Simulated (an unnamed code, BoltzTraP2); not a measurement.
## TlBr: polar coupling, polarons and model mobilities: zone-centre phonons and dielectric response

unnamed code; DFT LDA, scalar-relativistic, plane waves, PAW.

Polar scattering is set by the two dielectric constants and the longitudinal optical modes, which linear response at the zone centre gives.

input.yaml reads:

```yaml
crystal:
  lattice:
    - [2.1367276906, -5.9401741779, 0.0]
    - [2.1367276906, 5.9401741779, 0.0]
    - [0.0, 0.0, 4.7287025426]
  atoms:
    - { symbol: Tl, position: [0.3941227123, 0.6058772877, 0.75] }
    - { symbol: Tl, position: [0.6058772877, 0.3941227123, 0.25] }
    - { symbol: Br, position: [0.8614859744, 0.1385140256, 0.25] }
    - { symbol: Br, position: [0.1385140256, 0.8614859744, 0.75] }
kpoints:
  mp_grid: { grid: [8, 8, 6] }
hamiltonian:
  xc: lda
scf:
  occupations: { method: fixed }
output:
  eigenvalues: true
phonons:
  method: dfpt
  dielectric: true
  rigid_motions: translations
```

On the command line:

```
$ dft run input.yaml --threads 2 --pin off --max-ram 5120MiB --backend cpu --events-out ev --progress --plain --runs-dir out
```

Q: Predict the Born charge.

Neutrality makes the Born charges add up to zero. The most electronegative element, Br, alone carries negative charge. Symmetry leaves 2 kinds of site among the 4 atoms, and equivalent atoms share their principal values.

ε∞:

```
6.43 0.00 0.00
0.00 6.89 0.00
0.00 0.00 7.45
```

ε₀ (ions relaxed, fixed cell):

```
19.47  0.00  0.00
 0.00 20.37  0.00
 0.00  0.00 26.19
```

Born charge (rows field, columns displacement) (e), principal values of the symmetric part by kind of site:

| atom | atoms with these values | low | middle | high | mean |
| --- | --- | --- | --- | --- | --- |
| Tl1 | 2 | 2.04 | 2.16 | 2.29 | 2.16 |
| Br3 | 2 | -2.29 | -2.16 | -2.04 | -2.16 |

In full for Br3:

```
-2.04  0.00  0.00
 0.00 -2.16  0.00
 0.00  0.00 -2.29
```

Transverse modes. Lines of the infrared spectrum (strongest = 100):

| position (cm⁻¹) | label | IR intensity ((D/A)^2/amu), degenerate modes summed, relative |
| --- | --- | --- |
| 24 | B1g | 0.0 |
| 38 | B3g | 0.0 |
| 49 | Ag | 0.0 |
| 63 | B1u | 100 |
| 67 | B3u | 79 |
| 70 | B2u | 90 |
| 79 | B1g | 0.0 |
| 81 | B3g | 0.0 |
| 91 | Ag | 0.0 |

No LO-TO term; unit eigenvectors of the mass-weighted matrix. The modes at Γ (shares of kinetic energy by element, %):

| mode | frequency (cm⁻¹) | symmetry | Tl % | Br % |
| --- | --- | --- | --- | --- |
| 1 | 0.0 | - | 72 | 28 |
| 2 | 0.0 | - | 72 | 28 |
| 3 | 0.0 | - | 72 | 28 |
| 4 | 23.9 | B1g | 93 | 7 |
| 5 | 37.5 | B3g | 78 | 22 |
| 6 | 48.9 | Ag | 76 | 24 |
| 7 | 63.1 | B1u | 28 | 72 |
| 8 | 67.4 | B3u | 28 | 72 |
| 9 | 70.4 | B2u | 28 | 72 |
| 10 | 78.8 | B1g | 7 | 93 |
| 11 | 81.4 | B3g | 22 | 78 |
| 12 | 91.2 | Ag | 24 | 76 |

Displacements in mode 4 (23.9 cm⁻¹), the largest set to 1:
```
Tl1  1.00  0.00  0.00
Tl2 -1.00  0.00  0.00
Br3  0.44  0.00  0.00
Br4 -0.44  0.00  0.00
```

Displacements in mode 12 (91.2 cm⁻¹), the largest set to 1:
```
Tl1  0.00  0.35  0.00
Tl2  0.00 -0.35  0.00
Br3  0.00  1.00  0.00
Br4  0.00 -1.00  0.00
```

Cost of the run (unnamed code, DFPT phonons, LDA, TlBr, 4 atoms, k-mesh 8×8×6, cutoff 420 eV): 3.9 min of wall time on 2 threads of Intel Xeon 6975P-C (Granite Rapids), shared host.

[Launcher and loader lines and one remark on files are left out of these logs.]

[Logs are printed without paths, hosts, clocks, repeated set-up lines and the standing remarks that a program may print on its own settings, such as how far it seeks lower states.]

[Hosts, paths, dates, database ids (printed as entryN), source tags and the programs' standing remarks are cut or masked in the printed files.]
